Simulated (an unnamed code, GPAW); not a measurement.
**CuRhS2 (model structure): what the settings do to the optical spectrum**

Settings are changed, step by step, from a base run on CuRhS2 (model structure). The cell was made here by substitution or stacking, whether or not such a phase is known. It was built so: All O replaced by S in the R-3m structure of CuRhO2. The cell is first relaxed with the unnamed code.

Method: DFT, PBE, plane-wave PAW (GPAW data sets), scalar-relativistic, RPA, optical limit, in GPAW 26.7.0.

### Step 1. The structure

The structure is trigonal, space group R-3m (No. 166). Conventional cell: a = 3.607 Å, b = 3.607 Å, c = 20.133 Å, α = 90.00°, β = 90.00°, γ = 120.00°. Rh has 6 S at 2.36 Å nearest. Nearest to Cu lie 2 S at 2.23 Å. Nearest to S lie 1 Cu at 2.23 Å and 3 Rh at 2.36 Å. All O replaced by S in the R-3m structure of CuRhO2. Farther neighbours and most contacts between anions are not listed.

As a file:

```cif
data_structure
_symmetry_space_group_name_H-M 'R-3m:H'
_symmetry_Int_Tables_number 166
_cell_length_a 3.6067
_cell_length_b 3.6067
_cell_length_c 20.1329
_cell_angle_alpha 90.000
_cell_angle_beta 90.000
_cell_angle_gamma 120.000
_cell_volume 226.81
loop_
_atom_site_label
_atom_site_type_symbol
_atom_site_symmetry_multiplicity
_atom_site_Wyckoff_symbol
_atom_site_fract_x
_atom_site_fract_y
_atom_site_fract_z
_atom_site_occupancy
Rh1 Rh 3 b 0.66667 0.33333 0.83333 1
Cu1 Cu 3 a 0.00000 0.00000 0.00000 1
S1 S 6 c 0.00000 0.00000 0.88900 1
```

### Step 2. Relaxation

Spectra hang on bond lengths, so the cell is first brought to its minimum.

This step: DFT, PBE, plane-wave PAW, default files, scalar-relativistic, relaxation (unnamed code).

File input.yaml:

```yaml
crystal:
  lattice:
    - [1.8033435975, 1.0411609115, 6.71097947]
    - [-1.8033435975, 1.0411609115, 6.71097947]
    - [0.0, -2.0823218229, 6.71097947]
  atoms:
    - { symbol: Rh, position: [0.5, 0.5, 0.5] }
    - { symbol: Cu, position: [0.0, 0.0, 0.0] }
    - { symbol: S, position: [0.889, 0.889, 0.889] }
    - { symbol: S, position: [0.111, 0.111, 0.111] }
kpoints:
  mp_grid: { grid: [7, 7, 7] }
scf:
  occupations: { method: fermi_dirac, width: 0.05 }
hamiltonian:
  xc: pbe
output:
  forces: true
  stress: true
relax:
  f_tol: 0.02
  max_steps: 50
  cell: {}
```

Started as:

```
$ dft run input.yaml --threads 1 --pin off --max-ram 4096MiB --backend cpu --events-out ev --progress --plain --runs-dir out
```

Numbers of over 12 decimals in the logs are rounded to 6 here.

What it wrote:

```text
[...]
cell:  # Å, volume = 74.0967 Å³
    - [1.793032, 1.035208, 6.653224]
    - [-1.793032, 1.035208, 6.653224]
    - [0, -2.070415, 6.653224]
  atoms:
    - { symbol: Rh, position: [0.5, 0.5, 0.500000] }
    - { symbol: Cu, position: [0, 0, 0] }
    - { symbol: S, position: [0.892308, 0.892308, 0.892308] }
    - { symbol: S, position: [0.107692, 0.107692, 0.107692] }
[key lines of the parts left out:]
SCF converged after 8 iterations
Free energy (F): -14833.615241 eV
Fermi energy:    9.616323 eV
P = ⅓ Tr σ = 0.0187 GPa (0.187 kbar)
```

Run time: 14 s. Hardware: 1 thread of AMD EPYC 9R14 (Zen 4), shared host; peak memory 0.48 GiB.

Relaxation path:

```tsv
step	energy less that of the first step (eV)	largest force component (eV/Å)	pressure (GPa)	volume (Å³)
1	0.0000	1.1539	-0.70	75.60
2	-0.0678	0.2735	-1.16	74.60
3	-0.0859	0.0087	0.04	73.97
4	-0.0862	0.0008	0.02	74.10
5*	-0.0857	0.0006	0.02	74.10
```

Relaxation steps marked * repeat the geometry before them on a plane-wave basis chosen anew for their cell, so energy and pressure can jump there.

Forces are held to the 12 operations that the run works with; a distortion that breaks them can't arise in this run.

```tsv
conventional cell, symmetrised	before	after	change
a (Å)	3.607	3.586	-0.6 %
b (Å)	3.607	3.586	-0.6 %
c (Å)	20.133	19.960	-0.9 %
volume (Å³/atom)	18.90	18.52	-2.0 %
```

The atoms that moved most (Å, as changes of fractional coordinates times the final cell):

```tsv
atom	dx	dy	dz	length
S3	0.000	0.000	0.066	0.066
S4	0.000	0.000	-0.066	0.066
```

The relaxed structure:

```
Rh Cu S
1.0
     1.79303    1.03521    6.65322
    -1.79303    1.03521    6.65322
     0.00000   -2.07042    6.65322
Rh Cu S
1 1 2
Direct
  0.50000 0.50000 0.50000
  0.00000 0.00000 0.00000
  0.89231 0.89231 0.89231
  0.10769 0.10769 0.10769
```

The relaxation ends with a largest force component of 6.0e-4 eV/Å and a pressure of 0.02 GPa.

### Step 3. Ground state

The self-consistent density comes first; it also tells whether there is a gap, which decides the occupations and the need for a Drude term.

This step: DFT, PBE, plane-wave PAW (GPAW data sets), scalar-relativistic, ground state (GPAW 26.7.0).

File gs.py:

```python
from ase import Atoms
from ase.dft.bandgap import bandgap
from gpaw import GPAW, PW, FermiDirac

atoms = Atoms(['Rh', 'Cu', 'S', 'S'],
              cell=[[1.793032058092, 1.035207541405, 6.653223982100],
                    [-1.793032058092, 1.035207541405, 6.653223982100],
                    [0.000000000000, -2.070415082810, 6.653223982100]],
              scaled_positions=[[0.500000000000, 0.500000000000, 0.500000000000],
                                [1.000000000000, 1.000000000000, 1.000000000000],
                                [0.892307537000, 0.892307537000, 0.892307537000],
                                [0.107692463000, 0.107692463000, 0.107692463000]],
              pbc=[True, True, True])
atoms.calc = GPAW(mode=PW(450), xc='PBE', kpts={'size': (7, 7, 7), 'gamma': True},
                  occupations=FermiDirac(0.05), maxiter=150, txt='gs.txt')
print('energy (eV)', atoms.get_potential_energy())
print('Fermi level (eV)', atoms.calc.get_fermi_level())
print('valence electrons', atoms.calc.get_number_of_electrons())
print('gap (eV)', bandgap(atoms.calc, output=None)[0])
print('direct gap (eV)', bandgap(atoms.calc, direct=True, output=None)[0])
atoms.calc.write('gs.gpw')
```

Started as:

```
$ OMP_NUM_THREADS=1 python gs.py
```

What it wrote:

```text
__  _  _
 | _ |_)|_||  |
 |__||  | ||/\| - 26.7.0

Versions:
  Python: 3.12.14
  ASE:    3.29.0
  Numpy:  2.5.5
  Scipy:  1.18.1
  Libxc:  7.0.0

Input parameters:
  mode=PW(ecut=450.000000),
  kpts=MonkhorstPack(size=(7, 7, 7), gamma=True),
  maxiter=150,
  occupations=Occupations(name='fermi-dirac', width=0.05, fixmagmom=False),
  xc=XC(name='PBE')

Diagonalizing LCAO Hamiltonian
Converting LCAO to pw mode

       Cu
[...]
|         25 |        13.974 |     0.000 |
|         26 |        15.334 |     0.000 |

Gap: 0.709 eV
Transition (v -> c):
  (s=0, k=42, n=18, [0.43, 0.43, 0.29]) -> (s=0, k=41, n=19, [0.43, 0.43, 0.14])
Direct/indirect transitions are different
Direct gap: 1.004 eV
Transition at: (s=0, k=41, n=18, [0.43, 0.43, 0.14])

--- standard output ---
energy (eV) -20.461204
Fermi level (eV) 5.903628
valence electrons 38.0
gap (eV) 0.708967
direct gap (eV) 1.003571
[key lines of the parts left out:]
Converged in 11 steps
Free energy:     -20.461227
dipole moment: (-0.000000, -8.959654, -14.395803)  # |e|*Ang
```

Numbers from this step:

| Property | Result |
| --- | --- |
| energy | -20.46 eV |
| Fermi energy | 5.904 eV |
| gap on the k-mesh | 0.7090 eV |
| direct gap on the mesh | 1.004 eV |
| electrons | 38 |

There is a gap, 0.71 eV on this mesh (points off the mesh can give less), so no carriers' term is needed.

### Step 4. Bands for the response

The response needs many more empty bands than the density does.

This step: DFT, PBE, plane-wave PAW (GPAW data sets), scalar-relativistic, bands at fixed density (GPAW 26.7.0).

File nscf.py:

```python
from ase.dft.bandgap import bandgap
from gpaw import GPAW, FermiDirac

calc = GPAW('gs.gpw').fixed_density(kpts={'size': (8, 8, 8), 'gamma': True}, nbands=61, convergence={'bands': 55},
                                    occupations=FermiDirac(0.001), txt='nscf.txt')
print('gap (eV)', bandgap(calc, output=None)[0])
print('direct gap (eV)', bandgap(calc, direct=True, output=None)[0])
print('top band over the Fermi level (eV)', min(calc.get_eigenvalues(kpt=k)[54] for k in range(len(calc.get_ibz_k_points()))) - calc.get_fermi_level())
calc.write('full.gpw', mode='all')
```

Started as:

```
$ OMP_NUM_THREADS=1 python nscf.py
```

What it wrote:

```text
Diagonalizing LCAO Hamiltonian
Converting LCAO to pw mode
convergence criteria:
- Maximum integral of absolute [eigenst]ate change: 4e-08 eV^2 / valence electron
maximum number of iterations: 150

SCF iterations
|iter     |      energy | eigst |  dens |
|iter:   1||             | +3.31 |       |
|iter:   2||             | +2.13 |       |
|iter:   3||             | +0.96 |       |
[...]
|iter:  31||             | -7.29 |       |
|iter:  32||             | -7.36 |       |
|iter:  33||             | -7.47c|       |
SCF steps: 33
  __  _  _
 | _ |_)|_||  |
 |__||  | ||/\| - 26.7.0

Versions:
  Python: 3.12.14
  ASE:    3.29.0
  Numpy:  2.5.5
  Scipy:  1.18.1
  Libxc:  7.0.0

Input parameters:
  mode=PW(ecut=450.000000),
  convergence={'bands': 55},
  gpts=array([35, 35, 35]),
  kpts=MonkhorstPack(size=(8, 8, 8), gamma=True),
  maxiter=150,
  nbands=61,
  occupations=Occupations(name='fermi-dirac', width=0.001, fixmagmom=False),
  parallel={},
  xc=XC(name='PBE')

--- standard output ---
gap (eV) 0.815499
direct gap (eV) 1.024496
top band over the Fermi level (eV) 28.608566
```

Numbers from this step:

| Quantity | Value |
| --- | --- |
| gap on the k-mesh | 0.8155 eV |
| direct gap on the mesh | 1.024 eV |

### Step 5. Dielectric function, RPA

Local fields let the induced charge screen the field inside the cell, which as a rule lowers ε, most along directions where the density is uneven.

This step: DFT, PBE, plane-wave PAW (GPAW data sets), scalar-relativistic, RPA, optical limit (GPAW 26.7.0).

File df.py:

```python
from gpaw.response.df import DielectricFunction

df = DielectricFunction('full.gpw', frequencies={'type': 'nonlinear', 'domega0': 0.03, 'omega2': 8},
                        ecut=50,
                        eta=0.1,
                        nbands=55,
                        txt='df.txt')
for direction in ['x', 'z']:
    df.get_dielectric_function(xc='RPA', direction=direction, filename=f'df_{direction}.csv')
```

Started as:

```
$ OMP_NUM_THREADS=1 python df.py
```

What it wrote:

```text
Using integrator: PointIntegrator
NonLinearFrequencyDescriptor(from 0.000 to 78.754 eV, 518 points)
Nonperiodic BCs:  [False False False]
Using integrator: PointIntegrator
NonLinearFrequencyDescriptor(from 0.000 to 78.754 eV, 518 points)
Nonperiodic BCs:  [False False False]

Calculating chi0 body with:
    Ground state adapter containing:
    Number of spins: 1
    Number of kpoints: 512
    Number of irreducible kpoints: 65
    Number of completely occupied states: 19
    Number of partially occupied states: 19

    Linear response parametrization:
    q_c: [0.0, 0.0, 0.0]
[...]
Calculating chi0 optical extensions with:
    Ground state adapter containing:
    Number of spins: 1
    Number of kpoints: 512
    Number of irreducible kpoints: 65
    Number of completely occupied states: 19
    Number of partially occupied states: 19

    Linear response parametrization:
    Number of frequency points: 518
    Planewave cutoff: 50.0
    Number of bands: 55
    Number of planewaves: 49
    Broadening (eta): 0.1
Integrating chi0 head and wings.

Symmetries of q_c:
    Direct symmetries (Uq -> q): 12
    Indirect symmetries (TUq -> q): 0
In total 12 allowed symmetries.

65 groups of equivalent kpoints. 87.3046875% reduction.

Integral kind: spectral function wings
```

Numbers from this step:

```
electronic dielectric constant ε∞, mean over x, y and z (by symmetry where fewer were run) : 12.73
```

The Im ε has structure finer than the step of the table below, so its rows give means over 0.5 eV, whole bins alone (the curve runs from 0 to 15.0 eV). Peaks (eV: height): E ∥ x 2.28: 16.9; E ∥ z 1.49: 9.67, 3.51: 10.9, 5.08: 6.46, 7.04: 6.23.

Sum at mesh points, not converged in k; values under the direct gap are tails of Lorentzian lines. The Im ε by photon energy; means over each step:

```tsv
photon energy (eV)	E ∥ x	E ∥ z
0.5	0.275	0.440
1.0	1.80	4.38
1.5	6.64	8.73
2.0	13.5	7.98
2.5	14.2	7.18
3.0	11.2	8.18
3.5	9.00	9.90
4.0	7.26	8.79
4.5	7.75	6.59
5.0	6.70	5.74
5.5	4.22	4.70
6.0	2.86	4.31
6.5	2.86	4.38
7.0	3.16	5.49
7.5	3.62	4.84
8.0	3.07	3.98
8.5	3.36	4.11
9.0	3.27	3.50
9.5	2.55	3.52
10.0	2.39	2.94
10.5	2.26	2.74
11.0	2.55	2.40
11.5	2.72	2.24
12.0	2.64	1.42
12.5	2.31	1.11
13.0	1.84	0.851
13.5	1.78	0.849
14.0	1.63	0.914
14.5	1.35	0.922
```

### Step 6. Coarser mesh, 6×6×6

The spectrum is a sum over the zone, so the mesh is the first thing to converge.

This step: DFT, PBE, plane-wave PAW (GPAW data sets), scalar-relativistic, bands at fixed density (GPAW 26.7.0).

Changes to nscf.py since step 4:

```diff
@@ -3,3 +3,3 @@
 
-calc = GPAW('gs.gpw').fixed_density(kpts={'size': (8, 8, 8), 'gamma': True}, nbands=61, convergence={'bands': 55},
+calc = GPAW('gs.gpw').fixed_density(kpts={'size': (6, 6, 6), 'gamma': True}, nbands=61, convergence={'bands': 55},
                                     occupations=FermiDirac(0.001), txt='nscf.txt')
```

Started as:

```
$ OMP_NUM_THREADS=1 python nscf.py
```

What it wrote:

```text
Diagonalizing LCAO Hamiltonian
Converting LCAO to pw mode
convergence criteria:
- Maximum integral of absolute [eigenst]ate change: 4e-08 eV^2 / valence electron
maximum number of iterations: 150

SCF iterations
|iter     |      energy | eigst |  dens |
|iter:   1||             | +3.31 |       |
|iter:   2||             | +2.13 |       |
|iter:   3||             | +0.96 |       |
[...]
|iter:  30||             | -7.26 |       |
|iter:  31||             | -7.31 |       |
|iter:  32||             | -7.44c|       |
SCF steps: 32
  __  _  _
 | _ |_)|_||  |
 |__||  | ||/\| - 26.7.0

Versions:
  Python: 3.12.14
  ASE:    3.29.0
  Numpy:  2.5.5
  Scipy:  1.18.1
  Libxc:  7.0.0

Input parameters:
  mode=PW(ecut=450.000000),
  convergence={'bands': 55},
  gpts=array([35, 35, 35]),
  kpts=MonkhorstPack(size=(6, 6, 6), gamma=True),
  maxiter=150,
  nbands=61,
  occupations=Occupations(name='fermi-dirac', width=0.001, fixmagmom=False),
  parallel={},
  xc=XC(name='PBE')

--- standard output ---
gap (eV) 0.776298
direct gap (eV) 1.291050
top band over the Fermi level (eV) 28.608566
```

Read-outs, printed or worked out from the files:

* gap on the k-mesh: 0.7763 eV
* direct gap on the mesh: 1.291 eV

Against step 4 (now k-mesh 6×6×6), the gap on the k-mesh goes from 0.82 to 0.78 eV and the direct gap on the mesh goes from 1.02 eV to 1.29 eV.

### Step 7. Dielectric function on the coarser mesh, 6×6×6

This step: DFT, PBE, plane-wave PAW (GPAW data sets), scalar-relativistic, RPA, optical limit (GPAW 26.7.0).

Changes to df.py since step 5:

```diff
@@ -7,3 +7,3 @@
                         txt='df.txt')
-for direction in ['x', 'z']:
+for direction in ['x']:
     df.get_dielectric_function(xc='RPA', direction=direction, filename=f'df_{direction}.csv')
```

Started as:

```
$ OMP_NUM_THREADS=1 python df.py
```

What it wrote:

```text
Using integrator: PointIntegrator
NonLinearFrequencyDescriptor(from 0.000 to 78.754 eV, 518 points)
Nonperiodic BCs:  [False False False]
Using integrator: PointIntegrator
NonLinearFrequencyDescriptor(from 0.000 to 78.754 eV, 518 points)
Nonperiodic BCs:  [False False False]

Calculating chi0 body with:
    Ground state adapter containing:
    Number of spins: 1
    Number of kpoints: 216
    Number of irreducible kpoints: 32
    Number of completely occupied states: 19
    Number of partially occupied states: 19

    Linear response parametrization:
    q_c: [0.0, 0.0, 0.0]
[...]
Calculating chi0 optical extensions with:
    Ground state adapter containing:
    Number of spins: 1
    Number of kpoints: 216
    Number of irreducible kpoints: 32
    Number of completely occupied states: 19
    Number of partially occupied states: 19

    Linear response parametrization:
    Number of frequency points: 518
    Planewave cutoff: 50.0
    Number of bands: 55
    Number of planewaves: 49
    Broadening (eta): 0.1
Integrating chi0 head and wings.

Symmetries of q_c:
    Direct symmetries (Uq -> q): 12
    Indirect symmetries (TUq -> q): 0
In total 12 allowed symmetries.

32 groups of equivalent kpoints. 85.185185% reduction.

Integral kind: spectral function wings
```

Read-outs, printed or worked out from the files:

- electronic dielectric constant ε∞ along x: 12.52

The sum runs over mesh points 0.34 Å⁻¹ apart with no interpolation, so peaks are partly noise of the mesh; over so small a direct gap single mesh points weigh heavily, so ε∞, n and their changes from run to run can be far off.

The Im ε has structure finer than the step of the table below, so its rows give means over 0.5 eV, whole bins alone (the curve runs from 0 to 15.0 eV). Peaks (eV: height): base run 2.28: 16.9; dielectric function on the coarser mesh, 6×6×6 2.51: 14.6, 4.70: 8.53.

The runs together. Im ε against photon energy; means over each step:

```tsv
photon energy (eV)	base run	dielectric function on the coarser mesh, 6×6×6
0.5	0.275	0.223
1.0	1.80	0.956
1.5	6.64	7.07
2.0	13.5	12.9
2.5	14.2	13.8
3.0	11.2	11.2
3.5	9.00	9.13
4.0	7.26	7.58
4.5	7.75	7.15
5.0	6.70	7.39
5.5	4.22	3.97
6.0	2.86	2.81
6.5	2.86	2.79
7.0	3.16	3.28
7.5	3.62	2.92
8.0	3.07	3.96
8.5	3.36	3.41
9.0	3.27	3.01
9.5	2.55	2.52
10.0	2.39	2.23
10.5	2.26	2.19
11.0	2.55	2.78
11.5	2.72	2.89
12.0	2.64	2.40
12.5	2.31	2.09
13.0	1.84	1.95
13.5	1.78	2.13
14.0	1.63	1.53
14.5	1.35	1.24
```

ε∞ along x goes from 12.8 to 12.5.

### Step 8. Results

```yaml
electronic_dielectric_constant_eps_infinity_mean_over_x_y_and_z_by_symmetry_where_fewer_were_run_rpa: 12.7
```

ε∞ moves in “dielectric function on the coarser mesh, 6×6×6, E ∥ x” (-3 %). On the mesh the gap is 0.82 eV and the least direct gap 1.02 eV, so on this mesh the band edges lie at different points. Excitons and phonon-assisted transitions are missing; PBE gaps are as a rule too small, which pulls the onset down and ε∞ up. In this version of GPAW the matrix elements of the optical limit are incomplete, which can lower ε − 1 by up to a tenth where first-row anions or d states rule, and shift it by more in d metals. In the base run the sum runs over mesh points 0.26 Å⁻¹ apart with no interpolation, so peaks are partly noise of the mesh; over so small a direct gap single mesh points weigh heavily, so ε∞, n and their changes from run to run can be far off.

[Machine, clock and banner lines and Python warnings are left out of the logs.]

[Logs are printed without paths, hosts, clocks, repeated set-up lines and the standing remarks that a program may print on its own settings, such as how far it seeks lower states.]

[Hosts, paths, dates, database ids (printed as entryN), source tags and the programs' standing remarks are cut or masked in the printed files.]
